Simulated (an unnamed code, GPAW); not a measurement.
**NiSO (model structure): what the settings do to the optical spectrum**

Aim: to see which settings the spectrum of NiSO (model structure) depends on. The structure is a model built here, which may or may not match a known phase. The cell is first relaxed with the unnamed code.

Main program and level: GPAW 26.7.0; DFT, PBE, plane-wave PAW (GPAW data sets), scalar-relativistic, RPA, optical limit.

## (1) Set-up

The cell holds 3 atoms: 1 Ni, 1 S and 1 O. Its edges and angles: a = 3.189 Å, b = 3.189 Å, c = 28.126 Å, α = 90.0°, β = 90.0°, γ = 60.0°. The O of the upper face replaced by S in a single layer of NiO2. Vacuum lies along c. The height across the vacuum is the one that the program set for its solve, not the one typed.

## (2) Relaxation

The structure was built or cut out here, so it is relaxed before any spectrum is computed.

This step: DFT, PBE, plane-wave PAW, default files, scalar-relativistic, relaxation (unnamed code).

The input, input.yaml:

```yaml
crystal:
  lattice:
    - [3.1887478267, -5.8e-09, 0.0]
    - [1.5943739184, 2.7615366213, 0.0]
    - [0.0, 0.0, 17.90212731]
  atoms:
    - { symbol: Ni, position: [0.3333333333, 0.3333333333, 0.5], spin: 1.0 }
    - { symbol: S, position: [0.0, 0.0, 0.56040977] }
    - { symbol: O, position: [0.6666666667, 0.6666666667, 0.43959023] }
  periodic: [true, true, false]
magnetization:
  spin_polarized: true
kpoints:
  mp_grid: { grid: [8, 8, 1] }
scf:
  occupations: { method: fermi_dirac, width: 0.05 }
hamiltonian:
  xc: pbe
output:
  forces: true
  stress: true
relax:
  f_tol: 0.02
  max_steps: 50
  cell: {}
```

On the command line:

```bash
dft run input.yaml --threads 1 --pin off --max-ram 4096MiB --backend cpu --events-out ev --progress --plain --runs-dir out
```

Numbers of over 12 decimals in the logs are rounded to 6 here.

Output:

```text
[...]
cell:  # Å, volume = 232.5375 Å³
    - [3.089786, -5.635132637832447e-9, 0]
    - [1.544893, 2.675833, 0]
    - [0, 0, 28.125854]
  atoms:
    - { symbol: Ni, position: [0.333333, 0.333333, 0.314202] }
    - { symbol: S, position: [1.0461171538733771e-18, -2.80306246094199e-19, 0.358189] }
    - { symbol: O, position: [0.666667, 0.666667, 0.282360] }
[key lines of the parts left out:]
SCF converged after 11 iterations
Magnetization: -0.0000 μB (15.0000 up, 15.0000 down)
Free energy (F): -7307.691823 eV
Fermi energy:    -6.518950 eV
P = ½ c Tr σ = -0.0069 N/m
```

The job ended after 98 s (1 thread of Arm Neoverse V1, shared host; peak memory 0.48 GiB).

With the open boundary the program solves in a cell lengthened to 28.1 Å along the normal; volumes below are of that cell.

Relaxation path:

| step | energy less that of the first step (eV) | largest force component (eV/Å) | volume (Å³) |
| --- | --- | --- | --- |
| 1 | 0.0000 | 2.8259 | 247.67 |
| 2 | -0.2621 | 0.9995 | 244.76 |
| 3 | -0.3225 | 0.2543 | 235.17 |
| 4 | -0.3272 | 0.0297 | 233.56 |
| 5 | -0.3276 | 0.0034 | 232.87 |
| 6* | -0.3238 | 0.0034 | 232.87 |
| 7 | -0.3240 | 0.0021 | 232.54 |
| 8* | -0.3238 | 0.0021 | 232.54 |

Relaxation steps marked * repeat the geometry before them on a plane-wave basis chosen anew for their cell, so energy and pressure can jump there.

The run keeps the 6 symmetry operations that it works with, so distortions that break them were not tested.

| cell as run | before | after | change |
| --- | --- | --- | --- |
| a (Å) | 3.189 | 3.090 | -3.1 % |
| b (Å) | 3.189 | 3.090 | -3.1 % |

The atoms that moved most (Å, along periodic axes as changes of fractional coordinates times the final cell, across vacuum about the mean position):

| atom | dx | dy | dz | length |
| --- | --- | --- | --- | --- |
| Ni1 | 0.000 | 0.000 | -0.114 | 0.114 |
| O3 | 0.000 | 0.000 | 0.072 | 0.072 |
| S2 | 0.000 | 0.000 | 0.042 | 0.042 |

The relaxed structure:

```cif
data_structure
_symmetry_space_group_name_H-M 'P 1'
_symmetry_Int_Tables_number 1
_cell_length_a 3.0898
_cell_length_b 3.0898
_cell_length_c 28.1259
_cell_angle_alpha 90.000
_cell_angle_beta 90.000
_cell_angle_gamma 60.000
_cell_volume 232.54
loop_
_atom_site_label
_atom_site_type_symbol
_atom_site_fract_x
_atom_site_fract_y
_atom_site_fract_z
_atom_site_occupancy
Ni1 Ni 0.33333 0.33333 0.31420 1
S2 S 0.00000 0.00000 0.35819 1
O3 O 0.66667 0.66667 0.28236 1
```

The relaxation ends with a largest force component of 0.0021 eV/Å. The starting moments have collapsed: the run ends non-magnetic.

## (3) Ground state

First the ground state: is it a metal or has it a gap?

This step: DFT, PBE, plane-wave PAW (GPAW data sets), scalar-relativistic, ground state (GPAW 26.7.0).

The cell differs from the one that the last finished run ended in (c 28.126 → 17.902 Å).

The input, gs.py:

```python
from ase import Atoms
from ase.dft.bandgap import bandgap
from gpaw import GPAW, PW, FermiDirac

atoms = Atoms(['Ni', 'S', 'O'],
              cell=[[3.089785763691, -0.000000005600, 0.000000000000],
                    [1.544892886695, 2.675832960808, 0.000000000000],
                    [0.000000000000, 0.000000000000, 17.902127310000]],
              scaled_positions=[[0.333333333333, 0.333333333333, 0.490460176200],
                                [0.000000000000, 1.000000000000, 0.559566620200],
                                [0.666666666667, 0.666666666667, 0.440433379800]],
              pbc=[True, True, False])
atoms.set_initial_magnetic_moments([1.0, 0.0, 0.0])
atoms.calc = GPAW(mode=PW(450), xc='PBE', kpts={'size': (8, 8, 1), 'gamma': True},
                  occupations=FermiDirac(0.05), maxiter=150, txt='gs.txt')
print('energy (eV)', atoms.get_potential_energy())
print('Fermi level (eV)', atoms.calc.get_fermi_level())
print('valence electrons', atoms.calc.get_number_of_electrons())
print('gap (eV)', bandgap(atoms.calc, output=None)[0])
print('direct gap (eV)', bandgap(atoms.calc, direct=True, output=None)[0])
print('moments', atoms.get_magnetic_moments().round(3).tolist())
atoms.calc.write('gs.gpw')
```

On the command line:

```bash
OMP_NUM_THREADS=1 python gs.py
```

Output:

```text
__  _  _
 | _ |_)|_||  |
 |__||  | ||/\| - 26.7.0

Versions:
  Python: 3.12.14
  ASE:    3.29.0
  Numpy:  2.5.5
  Scipy:  1.18.1
  Libxc:  7.0.0

Input parameters:
  mode=PW(ecut=450.000000),
  kpts=MonkhorstPack(size=(8, 8, 1), gamma=True),
  maxiter=150,
  occupations=Occupations(name='fermi-dirac', width=0.05, fixmagmom=False),
  xc=XC(name='PBE')

Diagonalizing LCAO Hamiltonian
Converting LCAO to pw mode

[...]
|         19 |         4.461 |     0.000 |         4.461 |     0.000 |

Gap: 0.517 eV
Transition (v -> c):
  (s=1, k=2, n=13, [0.25, 0.12, 0.00]) -> (s=0, k=4, n=14, [0.38, -0.25, 0.00])
Direct/indirect transitions are different
Direct gap: 0.954 eV
Transition at: (s=1->0, k=3, n=13, [0.25, 0.25, 0.00])
vacuum-level: 3.153  # V

--- standard output ---
energy (eV) -16.552355
Fermi level (eV) -3.308344
valence electrons 28.0
gap (eV) 0.517278
direct gap (eV) 0.953603
moments [0.0, -0.0, -0.0]
[key lines of the parts left out:]
Converged in 16 steps
Free energy:     -16.552763
dipole moment: (-16.168397, -9.334828, 0.138474)  # |e|*Ang
```

This step gave:

```
energy                 : -16.55 eV
Fermi energy           : -3.308 eV
gap on the k-mesh      : 0.5173 eV
direct gap on the mesh : 0.9536 eV
electrons              : 28
```

There is a gap, 0.52 eV on this mesh (points off the mesh can give less), so no carriers' term is needed.

## (4) Bands for the response

The response needs many more empty bands than the density does.

This step: DFT, PBE, plane-wave PAW (GPAW data sets), scalar-relativistic, bands at fixed density (GPAW 26.7.0).

The input, nscf.py:

```python
from ase.dft.bandgap import bandgap
from gpaw import GPAW, FermiDirac

calc = GPAW('gs.gpw').fixed_density(kpts={'size': (24, 24, 1), 'gamma': True}, nbands=50, convergence={'bands': 44},
                                    occupations=FermiDirac(0.001), txt='nscf.txt')
print('gap (eV)', bandgap(calc, output=None)[0])
print('direct gap (eV)', bandgap(calc, direct=True, output=None)[0])
print('top band over the Fermi level (eV)', min(calc.get_eigenvalues(kpt=k)[43] for k in range(len(calc.get_ibz_k_points()))) - calc.get_fermi_level())
calc.write('full.gpw', mode='all')
```

On the command line:

```bash
OMP_NUM_THREADS=1 python nscf.py
```

Output:

```text
Diagonalizing LCAO Hamiltonian
Converting LCAO to pw mode
convergence criteria:
- Maximum integral of absolute [eigenst]ate change: 4e-08 eV^2 / valence electron
maximum number of iterations: 150

SCF iterations
|iter     |      energy | eigst |  dens |  magmom |
|iter:   1||             | +3.41 |       |  +0.0000|
|iter:   2||             | +2.19 |       |  +0.0000|
|iter:   3||             | +1.48 |       |  +0.0000|
[...]
|iter:  14||             | -6.52 |       |  +0.0000|
|iter:  15||             | -7.04 |       |  +0.0000|
|iter:  16||             | -7.49c|       |  +0.0000|
SCF steps: 16
  __  _  _
 | _ |_)|_||  |
 |__||  | ||/\| - 26.7.0

Versions:
  Python: 3.12.14
  ASE:    3.29.0
  Numpy:  2.5.5
  Scipy:  1.18.1
  Libxc:  7.0.0

Input parameters:
  mode=PW(ecut=450.000000),
  convergence={'bands': 44},
  gpts=array([16, 16, 90]),
  kpts=MonkhorstPack(size=(24, 24, 1), gamma=True),
  maxiter=150,
  nbands=50,
  occupations=Occupations(name='fermi-dirac', width=0.001, fixmagmom=False),
  parallel={},
  xc=XC(name='PBE')

--- standard output ---
gap (eV) 0.397967
direct gap (eV) 0.948177
top band over the Fermi level (eV) 20.660274
```

This step gave:

| Item | Value |
| --- | --- |
| gap on the k-mesh | 0.3980 eV |
| direct gap on the mesh | 0.9482 eV |

## (5) Dielectric function, RPA

Local fields let the induced charge screen the field inside the cell, which as a rule lowers ε, most along directions where the density is uneven.

This step: DFT, PBE, plane-wave PAW (GPAW data sets), scalar-relativistic, RPA, optical limit (GPAW 26.7.0).

The input, df.py:

```python
from gpaw.response.df import DielectricFunction

df = DielectricFunction('full.gpw', frequencies={'type': 'nonlinear', 'domega0': 0.03, 'omega2': 8},
                        ecut=50,
                        eta=0.1,
                        nbands=44,
                        truncation='2D',
                        txt='df.txt')
for direction in ['x', 'z']:
    df.get_polarizability(xc='RPA', direction=direction, filename=f'df_{direction}.csv')
```

On the command line:

```bash
OMP_NUM_THREADS=1 python df.py
```

Output:

```text
Using integrator: PointIntegrator
NonLinearFrequencyDescriptor(from 0.000 to 90.926 eV, 532 points)
Nonperiodic BCs:  [False False  True]
Using integrator: PointIntegrator
NonLinearFrequencyDescriptor(from 0.000 to 90.926 eV, 532 points)
Nonperiodic BCs:  [False False  True]

Calculating chi0 body with:
    Ground state adapter containing:
    Number of spins: 2
    Number of kpoints: 576
    Number of irreducible kpoints: 61
    Number of completely occupied states: 14
    Number of partially occupied states: 14

    Linear response parametrization:
    q_c: [0.0, 0.0, 0.0]
[...]
Calculating chi0 optical extensions with:
    Ground state adapter containing:
    Number of spins: 2
    Number of kpoints: 576
    Number of irreducible kpoints: 61
    Number of completely occupied states: 14
    Number of partially occupied states: 14

    Linear response parametrization:
    Number of frequency points: 532
    Planewave cutoff: 50.0
    Number of bands: 44
    Number of planewaves: 111
    Broadening (eta): 0.1
Integrating chi0 head and wings.

Symmetries of q_c:
    Direct symmetries (Uq -> q): 6
    Indirect symmetries (TUq -> q): 6
In total 12 allowed symmetries.

61 groups of equivalent kpoints. 89.409722% reduction.

Integral kind: spectral function wings
```

Read-outs, printed or worked out from the files:

* static polarisability along x: 8.694 Å
* strongest absorbance peak: 2.563 eV
* peak absorbance: 9.876 %

The absorbance of the free sheet, E ∥ x has structure finer than the step of the table below, so its rows give means over 0.5 eV, whole bins alone (the curve runs from 0 to 20.6 eV). Peaks (eV: height): 1.14: 7.99, 2.55: 9.87, 4.56: 5.65, 5.08: 6.57, 9.82: 7.73, 11.87: 7.40.

Values under the direct gap are tails of Lorentzian lines. Table of absorbance of the free sheet, E ∥ x by photon energy; means over each step:

| photon energy (eV) | absorbance of the free sheet, E ∥ x (%) |
| --- | --- |
| 0.5 | 0.270 |
| 1.0 | 5.13 |
| 1.5 | 7.04 |
| 2.0 | 7.82 |
| 2.5 | 9.13 |
| 3.0 | 8.48 |
| 3.5 | 7.38 |
| 4.0 | 6.18 |
| 4.5 | 4.69 |
| 5.0 | 5.11 |
| 5.5 | 5.22 |
| 6.0 | 4.37 |
| 6.5 | 2.64 |
| 7.0 | 2.03 |
| 7.5 | 2.99 |
| 8.0 | 3.45 |
| 8.5 | 3.84 |
| 9.0 | 6.08 |
| 9.5 | 6.77 |
| 10.0 | 6.80 |
| 10.5 | 5.96 |
| 11.0 | 6.10 |
| 11.5 | 6.73 |
| 12.0 | 7.18 |
| 12.5 | 6.33 |
| 13.0 | 6.02 |
| 13.5 | 6.24 |
| 14.0 | 6.64 |
| 14.5 | 6.14 |
| 15.0 | 5.81 |
| 15.5 | 5.50 |
| 16.0 | 5.15 |
| 16.5 | 4.79 |
| 17.0 | 5.12 |
| 17.5 | 5.14 |
| 18.0 | 4.55 |
| 18.5 | 4.08 |
| 19.0 | 3.93 |
| 19.5 | 4.05 |
| 20.0 | 4.42 |

## (6) Broadening, 0.5 eV

The broadening is typed; it stands in for lifetimes and for the finite mesh, and it sets peak heights.

Changes to df.py since step 5:

```diff
@@ -4,3 +4,3 @@
                         ecut=50,
-                        eta=0.1,
+                        eta=0.5,
                         nbands=44,
@@ -8,3 +8,3 @@
                         txt='df.txt')
-for direction in ['x', 'z']:
+for direction in ['x']:
     df.get_polarizability(xc='RPA', direction=direction, filename=f'df_{direction}.csv')
```

On the command line:

```bash
OMP_NUM_THREADS=1 python df.py
```

Output:

```text
Using integrator: PointIntegrator
NonLinearFrequencyDescriptor(from 0.000 to 90.926 eV, 532 points)
Nonperiodic BCs:  [False False  True]
Using integrator: PointIntegrator
NonLinearFrequencyDescriptor(from 0.000 to 90.926 eV, 532 points)
Nonperiodic BCs:  [False False  True]

Calculating chi0 body with:
    Ground state adapter containing:
    Number of spins: 2
    Number of kpoints: 576
    Number of irreducible kpoints: 61
    Number of completely occupied states: 14
    Number of partially occupied states: 14

    Linear response parametrization:
    q_c: [0.0, 0.0, 0.0]
[...]
Calculating chi0 optical extensions with:
    Ground state adapter containing:
    Number of spins: 2
    Number of kpoints: 576
    Number of irreducible kpoints: 61
    Number of completely occupied states: 14
    Number of partially occupied states: 14

    Linear response parametrization:
    Number of frequency points: 532
    Planewave cutoff: 50.0
    Number of bands: 44
    Number of planewaves: 111
    Broadening (eta): 0.5
Integrating chi0 head and wings.

Symmetries of q_c:
    Direct symmetries (Uq -> q): 6
    Indirect symmetries (TUq -> q): 6
In total 12 allowed symmetries.

61 groups of equivalent kpoints. 89.409722% reduction.

Integral kind: spectral function wings
```

Numbers from this step:

```
static polarisability along x : 7.884 Å
strongest absorbance peak     : 2.755 eV
peak absorbance               : 7.665 %
```

The absorbance of the free sheet has structure finer than the step of the table below, so its rows give means over 1 eV, whole bins alone (the curve runs from 0 to 20.6 eV). Peaks (eV: height): base run 1.1: 7.99, 2.5: 9.87, 4.6: 5.65, 5.1: 6.57, 9.8: 7.73, 11.9: 7.40; broadening, 0.5 eV 2.7: 7.66, 11.9: 6.55.

The runs together. The absorbance of the free sheet by photon energy; means over each step:

| photon energy (eV) | base run (%) | broadening, 0.5 eV (%) |
| --- | --- | --- |
| 1 | 4.35 | 2.95 |
| 2 | 7.90 | 6.55 |
| 3 | 8.52 | 7.46 |
| 4 | 6.06 | 6.20 |
| 5 | 5.11 | 5.22 |
| 6 | 4.22 | 4.39 |
| 7 | 2.26 | 3.27 |
| 8 | 3.34 | 3.84 |
| 9 | 5.76 | 5.37 |
| 10 | 6.70 | 6.19 |
| 11 | 6.17 | 6.17 |
| 12 | 6.86 | 6.47 |
| 13 | 6.09 | 6.16 |
| 14 | 6.48 | 6.18 |
| 15 | 5.80 | 5.75 |
| 16 | 5.16 | 5.23 |
| 17 | 5.09 | 5.01 |
| 18 | 4.56 | 4.61 |
| 19 | 3.96 | 4.19 |
| 20 | 4.40 | 4.29 |

The static polarisability goes from 8.69 to 7.88 Å and the strongest peak goes from 2.56 to 2.76 eV.

## (7) Fewer bands

Against step 5, at the same geometry, the band count changes.

How many empty bands does the window need?

Changes to df.py since step 6:

```diff
@@ -4,4 +4,4 @@
                         ecut=50,
-                        eta=0.5,
-                        nbands=44,
+                        eta=0.1,
+                        nbands=24,
                         truncation='2D',
```

On the command line:

```bash
OMP_NUM_THREADS=1 python df.py
```

Output:

```text
Using integrator: PointIntegrator
NonLinearFrequencyDescriptor(from 0.000 to 77.986 eV, 517 points)
Nonperiodic BCs:  [False False  True]
Using integrator: PointIntegrator
NonLinearFrequencyDescriptor(from 0.000 to 77.986 eV, 517 points)
Nonperiodic BCs:  [False False  True]

Calculating chi0 body with:
    Ground state adapter containing:
    Number of spins: 2
    Number of kpoints: 576
    Number of irreducible kpoints: 61
    Number of completely occupied states: 14
    Number of partially occupied states: 14

    Linear response parametrization:
    q_c: [0.0, 0.0, 0.0]
[...]
Calculating chi0 optical extensions with:
    Ground state adapter containing:
    Number of spins: 2
    Number of kpoints: 576
    Number of irreducible kpoints: 61
    Number of completely occupied states: 14
    Number of partially occupied states: 14

    Linear response parametrization:
    Number of frequency points: 517
    Planewave cutoff: 50.0
    Number of bands: 24
    Number of planewaves: 111
    Broadening (eta): 0.1
Integrating chi0 head and wings.

Symmetries of q_c:
    Direct symmetries (Uq -> q): 6
    Indirect symmetries (TUq -> q): 6
In total 12 allowed symmetries.

61 groups of equivalent kpoints. 89.409722% reduction.

Integral kind: spectral function wings
```

Numbers from this step:

```
static polarisability along x : 8.594 Å
strongest absorbance peak     : 2.565 eV
peak absorbance               : 9.882 %
```

The runs together. Absorbance of the free sheet against photon energy; read off at these points:

| photon energy (eV) | base run (%) | fewer bands (%) |
| --- | --- | --- |
| 0.0 | 0 | 0 |
| 1.0 | 5.83 | 5.82 |
| 1.1 | 7.58 | 7.57 |
| 2.0 | 7.81 | 7.80 |
| 2.5 | 9.73 | 9.73 |
| 3.0 | 8.36 | 8.39 |
| 4.0 | 6.40 | 6.45 |
| 5.0 | 5.62 | 5.65 |
| 6.0 | 4.49 | 4.53 |
| 7.0 | 1.94 | - |
| 8.0 | 3.73 | - |
| 9.0 | 6.49 | - |
| 9.8 | 7.71 | - |
| 10.0 | 6.49 | - |
| 11.0 | 5.86 | - |
| 11.9 | 7.37 | - |
| 12.0 | 7.33 | - |
| 13.0 | 5.97 | - |
| 13.8 | 6.86 | - |
| 14.0 | 6.66 | - |
| 15.0 | 5.84 | - |
| 16.0 | 5.08 | - |
| 17.0 | 5.10 | - |
| 18.0 | 4.58 | - |
| 19.0 | 3.91 | - |
| 20.0 | 4.37 | - |

The static polarisability goes from 8.69 to 8.59 Å and the strongest peak hardly moves (2.563 to 2.565 eV).

(Part 1 of 2 ends here.)

[Machine, clock and banner lines and Python warnings are left out of the logs.]

[Logs are printed without paths, hosts, clocks, repeated set-up lines and the standing remarks that a program may print on its own settings, such as how far it seeks lower states.]

[Hosts, paths, dates, database ids (printed as entryN), source tags and the programs' standing remarks are cut or masked in the printed files.]
